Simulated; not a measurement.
# Charge state −1 of Li_Na in Na2WO4 (Fd-3m), part 2 of 3

Aim: the structure, spin and electronic states of Li_Na in Na2WO4 (Fd-3m) with charge −1. The model is a cell of 56 host atoms with 1 Na taken out and 1 Li put in.

Plane-wave PAW DFT, PBEsol; relaxation and single points of a defect supercell at fixed charge in a uniform background.

So far: The starting structure; Relaxing the atoms, PBEsol.

## Step 3: Levels and charges at this geometry

Level of this step: plane-wave PAW DFT, PBEsol; single point of a charged defect supercell on the structure relaxed with PBEsol.

This run also reports how far each state near the gap is spread, and the spin density at the nuclei.

qm1_M1.point/input.yaml

```yaml
crystal:
  checkpoint: "../qm1_M1.relax_smeared.run"
  host: checkpoint
total_charge: -1
basis:
  ecutwfc: 420
  xc_grid: 2
hamiltonian:
  xc: pbesol
kpoints:
  mp_grid: { grid: [1, 1, 1] }
magnetization:
  spin_polarized: true
  initial_magnetization: 1
  spin_locking: { lock_magnetization: hard }
scf:
  occupations: { method: fermi_dirac, width: 0.01 }
  max_iter: 80
output:
  forces: true
  eigenvalues: true
  charged_corrections:
    epsilon: 2.87
    static_epsilon: 6.09
    defect_position: [0.875, 0.375, 0.625]
  eigenstates: { localisation: true }
  populations: true
  efg: {}
  band_densities: [{ bands: [v1, v1] }, { bands: [c1, c1] }]
  write_density: true
  write_potential: true
  volumetric_format: npy
  elf: true
checkpoint:
  read: "../qm1_M1.relax_smeared.run"
  write: "../qm1_M1.point.run"
  compress: false
  write_wavefunctions: false
  write_every: 100000
```

Launch:

```
> dft run input.yaml --threads 4 --pin off --max-ram 7536MiB --backend cpu --events-out ev --progress --plain --runs-dir out
```

Numbers of over 12 decimals in the logs are rounded to 6 here.

What it wrote:

```text
[...]
crystal.checkpoint: the structure is that of <dir>, a `relax` run, at its step 5: its result, under pbesol at a charge of -1 e; 56 atoms read, 0 with a starting moment; crystal.structure_sha256 for this input is
W: output.efg is read without spin–orbit coupling, which moves field gradients at and beside such atoms by some per cent and up to a factor of two; PAW files take it under magnetization.noncollinear and magnetization.spin_orbit
[...]
Crystal: 56 atoms, lattice volume = 755.835 Å³
Basis set: ecut = 420 eV, 14771 PW (Γ), exchange–correlation on 128×128×128 points (8 copies of the dense FFT grid, shifted against one another)
Bands: 278, of which v1, the nominal top of the filled ones, is band 222 counted from 1 (221 counted from 0)
Symmetry: 1 space group operations
[...]
k-points: 1
[...]
Stability of the state it starts from, as read at its close in the collinear treatment: not read negative (Ritz values of 1 − χ₀K, real part plus size of imaginary part, from 1.1 to 1.3, by its mixing steps under no symmetry); [...]
Starting moments: Σ|m| = 1 μB on 56 of 56 sites; this step starts from the density that it was given
[...]
SCF iter   1: F=—  HF=-122371.068299 eV  |F-HF|=—  |Δ(HF+E_count)|=         —  Δρ=1.45e-6 (↑1.45e-6 ↓1.43e-6)  dr2=8.08e-8  dr2_m=2.07e-11  M=1.000 μB ∫|m|=1.071 μB  β_m=0.30  ethr=5.76e-11  ⟨swp⟩=3.5  Hψ=874  notcnv=0
[...]
SCF iter   2: F=-122371.068299 eV  HF=-122371.068299 eV  |F-HF|=3.20e-10  |Δ(HF+E_count)|=   1.40e-8  Δρ=3.03e-7 (↑3.03e-7 ↓2.90e-7)  dr2=3.60e-9  dr2_m=8.11e-12  M=1.000 μB ∫|m|=1.071 μB  ethr=1.82e-11  ⟨swp⟩=7.0  Hψ=2724  notcnv=0
SCF 1 converged in 2 iterations: F = -122371.068299 eV  dr2 = 3.60e-9
[...]
SCF converged after 2 iterations
[...]
Magnetization: 1.0000 μB (222.0000 up, 221.0000 down)
Absolute magnetization: 1.0762 μB (∫|ρ↑−ρ↓|, with the PAW one-centre terms)
[...]
Per-site moments (μB) at R_I (Å): [(0.00394258, 0.981400), (0.0031221, 0.982475), (0.00394796, 0.981118), [... 53 left out ...]
Free energy (F): -122371.068299 eV
[...]
Internal energy: -122371.068299 eV  (E = F + TS)
E sigma→0 (E₀):  -122371.068299 eV
Entropy (-TS):   -0.000000 eV (-0.000 meV/atom)
Fermi energy:    9.182634 (↑ 9.289767, ↓ 6.771439) eV
[...]
--- Forces (eV/Å), atoms counted from 1 ---
  atom   1  Na     0.00067175    -0.00160153    -0.00059816
  atom   2  Na    -0.00089075    -0.00008574    -0.00147570
  atom   3  Na    -0.00099557     0.00196393     0.00021084
  [... 4 atoms left out ...]
  atom   8  Na    -0.00368341     0.00018128    -0.00064151
  [... 2 atoms left out ...]
  atom  11  Li     0.00198008    -0.00200696     0.00206854
  [... 3 atoms left out ...]
  atom  15  Na    -0.00227288     0.00079447    -0.00191280
  [... 12 atoms left out ...]
  atom  28  O     -0.00096650    -0.00127786    -0.00008505
  atom  29  O     -0.00265841     0.00207590    -0.00231078
  [... 9 atoms left out ...]
  atom  39  O     -0.00005875     0.00140708     0.00058356
  [... 3 atoms left out ...]
  atom  43  O     -0.00082583     0.00197060    -0.00017013
  [... 3 atoms left out ...]
  atom  47  O      0.00132890    -0.00038685     0.00173398
  [... 7 atoms left out ...]
  atom  55  O     -0.00170151     0.00009894    -0.00272314
  [... 1 atom left out ...]
  max |Σ_I F_I| component: 6.29e-5 eV/Å
--- PAW observables at the nuclei: V_zz in 10²¹ V/m², potentials from the cell's mean, atoms counted from 1 ---
  [... 4 lines on atoms farther from the defect left out ...]
  atom   3  Na V_zz =    +0.863539   η = 0.2616   by run symmetry: allowed
            electrostatic potential = -979.647506 V   contact ρ = 5876.195307 e/Å³   contact ρ_s (e/Å³): all electrons +0.264868, valence +0.257452
  [... 8 lines on atoms farther from the defect left out ...]
  atom   8  Na V_zz =    +0.862766   η = 0.2719   by run symmetry: allowed
[...]
atom  11  Li V_zz =    +0.130962   η = 0.0171   by run symmetry: allowed
[...]
atom  15  Na V_zz =    +0.863739   η = 0.2638   by run symmetry: allowed
[...]
atom  28  O  V_zz =    +2.009939   η = 0.0146   by run symmetry: allowed
[...]
atom  29  O  V_zz =    +2.081898   η = 0.0119   by run symmetry: allowed
[...]
atom  39  O  V_zz =    +1.995757   η = 0.0147   by run symmetry: allowed
[...]
atom  43  O  V_zz =    +2.048590   η = 0.0133   by run symmetry: allowed
[...]
atom  47  O  V_zz =    +1.973252   η = 0.0139   by run symmetry: allowed
[...]
atom  55  O  V_zz =    +2.061672   η = 0.0137   by run symmetry: allowed
[...]
--- Charged-cell corrections in eV (Makov–Payne, q = -1.000 e, ε = 2.870 of the electrons, 6.090 with the ions) ---
[...]
E_corr1          = +0.781392  (monopole, q²α_M/2εL)
  F Makov-Payne    = n/a  (the rows are of the electrons' constant alone; dft place-levels tells what screens the charge)
[...]
--- Band table (eV) ---
[...]
--- Löwdin populations: 56 sites ---
  site symbol       q [e]    m [muB]
     0     Na      8.2959     0.0296
     1     Na      8.2932     0.0250
     2     Na      8.2959     0.0297
  [... 4 atoms left out ...]
     7     Na      8.2959     0.0298
  [... 2 atoms left out ...]
    10     Li      2.3008     0.0225
  [... 3 atoms left out ...]
    14     Na      8.2959     0.0298
  [... 12 atoms left out ...]
    27      O      6.7441     0.0058
    28      O      6.7519     0.0059
  [... 9 atoms left out ...]
    38      O      6.7427     0.0058
  [... 3 atoms left out ...]
    42      O      6.7483     0.0059
  [... 3 atoms left out ...]
    46      O      6.7403     0.0058
  [... 7 atoms left out ...]
    54      O      6.7497     0.0059
  [... 1 atom left out ...]
  spilling = 0.004742 (of n_electrons = 443.000000)
--- Band densities, each state counted as filled ---
  window                                       electrons  max residual (eV)  cut levels
  bands: [v1, v1]                    1.000000 + 1.000000             2.4e-5           0
  bands: [c1, c1]                    1.000000 + 1.000000             3.5e-5           2
```

Wall time 16 s (4 threads of Arm Neoverse V1, shared host); peak memory 1.4 GiB.

States next to the filling edge at the first k-point, on the run's own zero (eigenstates.tsv). The participation number counts the atoms that a state is spread over, of 56; bands count from 0.

```
spin  band  energy (eV)  occupation  participation  largest share on  share
down   215        4.185        1.00           21.9               O56   0.08
down   216        4.185        1.00           22.0               O32   0.09
down   217        4.229        1.00           16.1               O29   0.11
down   218        4.282        1.00           27.0               O36   0.05
down   219        4.283        1.00           25.6               O47   0.08
down   220        4.302        1.00           24.8               O47   0.05
down   221        9.239        0.00           53.6               W17   0.02
down   222        9.480        0.00           15.1               W22   0.14
down   223        9.481        0.00           14.4               W17   0.19
down   224        9.495        0.00           14.9               W23   0.19
down   225        9.495        0.00           14.3               W18   0.20
  up   216        4.179        1.00           22.1               O32   0.09
  up   217        4.222        1.00           16.2               O29   0.11
  up   218        4.277        1.00           27.0               O36   0.05
  up   219        4.279        1.00           25.7               O47   0.08
  up   220        4.297        1.00           24.8               O47   0.05
  up   221        9.127        1.00           53.6               W17   0.02
  up   222        9.461        0.00           15.1               W22   0.15
  up   223        9.462        0.00           14.4               W17   0.20
  up   224        9.480        0.00           17.5               W23   0.16
  up   225        9.480        0.00           16.6               W18   0.16
  up   226        9.493        0.00           16.6               W19   0.13
```

Under PBEsol at the zone centre alone, the highest filled state is spin up, spread over 54 of 56 atoms, and the lowest empty one, 0.11 eV above it, is spin down, spread over 54 of 56 atoms.

Valence electrons by atom (Löwdin), nearest atoms first, with the excess over far atoms of the same element, which can also hold differences between inequivalent host sites (the log counts sites from 0):

```
atom  distance from the centre (Å)  electrons  excess
Li11                          0.07      2.301       -
 O55                          2.28      6.750   0.006
 O29                          2.28      6.752   0.009
 O43                          2.28      6.748   0.005
 O28                          2.29      6.744   0.001
 O39                          2.30      6.743  -0.001
 O47                          2.30      6.740  -0.003
 Na3                          3.19      8.296   0.003
```

The atoms' spheres hold 0.12 of the 1 μB, none over 0.01 μB.

Isotropic hyperfine couplings from the contact spin densities (Fermi contact term with core polarisation, no dipolar part), the largest:

```
atom  isotope  distance from the centre (Å)  contact spin density (e/Å³)  A (MHz)
 W17     183W                          3.73                         4.12    115.0
 W22     183W                          3.73                         4.11    114.9
 W21     183W                          3.73                         4.11    114.8
 W20     183W                          3.73                         4.09    114.3
 W19     183W                          3.74                         4.08    113.9
 W24     183W                          3.73                         4.06    113.5
 W18     183W                          5.91                         3.68    102.7
 W23     183W                          5.91                         3.68    102.7
 O56      17O                          4.92                        0.527    -47.3
 O44      17O                          4.91                        0.527    -47.3
```

Spin density in the ac plane at fractional y = 0.375, through the centre, with atoms of Na and Li and O within 0.45 Å of it.

Values in units of 1e-3 e/Å³, 13 rows by 16 columns, each cell a mean:
```
 3.6  4.9  3.9  2.4  0.6  0.1  0.0  1.0  1.5  0.9  0.7  1.0  0.7  0.5  1.6  0.7
 2.6  5.6  6.1  4.0  0.7  7.8 -0.2  0.0  0.9  0.9  1.1  0.4  0.1  2.2  4.7 -0.5
 2.0  3.4  4.5  4.5  1.4  1.4 -0.5  0.6  1.2  0.6  0.4  0.7  0.6  0.0 -0.7  0.2
 1.0  0.0  0.3  1.6  3.7  3.3  2.7  2.3  1.2  0.1  0.1  0.6  1.0  0.7  0.5  1.0
 0.1 -0.8  6.9  0.8  3.5  5.6  5.5  3.9  0.7  4.1  2.4 -0.2  0.7  0.7  1.6  0.5
 0.5  0.2  1.2  0.4  2.5  4.1  4.8  4.6  1.3  1.8 -0.7 -0.1  0.9  0.7  0.7  0.8
 0.9  0.5  0.4  1.1  1.5  1.0  0.8  1.8  3.3  2.5  1.8  1.7  1.1  0.4  0.4  0.8
 0.6  0.4  0.8  0.8  0.6 -1.2  5.7  1.3  3.1  5.7  5.2  3.2  0.4 -1.0  1.2  0.0
 0.6  0.6  1.0  0.9  0.9 -0.3  2.2  0.4  2.1  4.7  5.8  4.5  0.8  3.2  4.3  0.0
 1.4  0.9  1.0  1.5  1.5  0.8  0.3  0.6  1.3  1.5  2.0  3.1  3.1  1.9  1.3  1.4
 0.8 -1.0 -0.5  0.6  1.1  0.6  0.5  0.6  0.3  1.0  6.5  0.8  3.0  5.3  4.8  3.0
 0.2  4.6  4.2 -0.1  0.5  0.6  1.0  0.6  0.4  0.0  0.5 -0.2  2.2  5.0  5.8  3.8
 1.7  1.2  0.8  0.5  0.8  0.5  0.6  1.4  1.5  0.8  0.3  0.9  2.0  3.0  3.9  3.9
```
Columns run along a (9.1 Å), rows up along c (9.1 Å). Atoms in or near the plane, at fractional coordinates: Na at (0.12, 0.38), Na at (0.63, 0.87), Na at (0.38, 0.12), Li at (0.88, 0.63), O at (0.12, 0.64), O at (0.64, 0.14), O at (0.36, 0.86), O at (0.86, 0.37), O at (0.11, 0.11), O at (0.62, 0.61), O at (0.39, 0.39), O at (0.89, 0.87).

Electrostatic potential energy in the ac plane at fractional y = 0.375, through the centre, with atoms of Na and Li and O within 0.45 Å of it. With pseudopotentials it is smooth inside the atoms' cores, unlike the true potential.

Ten even steps from '0' (-44 eV) to '9' (11 eV), each cell a mean:
```
78999999999999988899999888
88999999857999852489995358
99999998302799710069971027
99999998201699720169982138
99999888645999875689997689
99998878889999999999999999
99878878899999999999998899
98423788999999975799985579
97201799999999720289963258
98424899999999720289974468
99989999999888864699998789
99999999999887889999999999
99888999987887889999999999
98424899831388899999963589
96100699710279999999830169
97202799843599999999831279
98767899998999999988876799
99999999999999999987789999
99999999888899997788889999
99668998633689962268899999
96114998300389940049999999
95103998500489963379999999
87447999866899998899999988
78899999999999999999999987
```
Columns run along a (9.1 Å; values clipped at the 3rd and 97th percentile), rows up along c (9.1 Å). Atoms in or near the plane, at fractional coordinates: Na at (0.12, 0.38), Na at (0.63, 0.87), Na at (0.38, 0.12), Li at (0.88, 0.63), O at (0.12, 0.64), O at (0.64, 0.14), O at (0.36, 0.86), O at (0.86, 0.37), O at (0.11, 0.11), O at (0.62, 0.61), O at (0.39, 0.39), O at (0.89, 0.87).

Valence density in the ac plane at fractional y = 0.375, through the centre, with atoms of Na and Li and O within 0.45 Å of it. It is the smooth field of the valence electrons, not physical close to the nuclei.

Ten steps, logarithmic in the rise over the least value, from '0' (0 e/Å³) to '9' (17 e/Å³), each cell a mean:
```
21110000121100011100012332
11000002454210157620135653
10000013677410389841147764
10000024677420379841146763
00000123555310135410024432
00111222232100001000001110
01343221110000112100000000
13676421000001245420004520
14677420000001467641027750
13565310000002467641015630
01333100000012355421001100
00011000011122222210000000
00121000234322111000122210
02676201367632100001246531
14898411477641000001367752
03797301366531000001367641
01353100133210000011244421
00010000011000011222222110
01221000022100134432110000
13453100477410256652100000
25775311699711367753100000
25776311588610246642000001
24554200244200123321000001
22221000000000001100000112
```
Columns run along a (9.1 Å), rows up along c (9.1 Å). Atoms in or near the plane, at fractional coordinates: Na at (0.12, 0.38), Na at (0.63, 0.87), Na at (0.38, 0.12), Li at (0.88, 0.63), O at (0.12, 0.64), O at (0.64, 0.14), O at (0.36, 0.86), O at (0.86, 0.37), O at (0.11, 0.11), O at (0.62, 0.61), O at (0.39, 0.39), O at (0.89, 0.87).

(Continued in part 3 of 3.)

[Logs are printed without paths, hosts, clocks, repeated set-up lines and the standing remarks that a program may print on its own settings, such as how far it seeks lower states.]

[Hosts, paths, dates, database ids (printed as entryN), source tags and the programs' standing remarks are cut or masked in the printed files.]

[A defect's name tells the site on which it was built; relaxed atoms can leave that site.]

[For some hosts the program warned that the k-mesh of the response run may be too coarse for force constants and the static dielectric constant; such warnings are not shown here.]
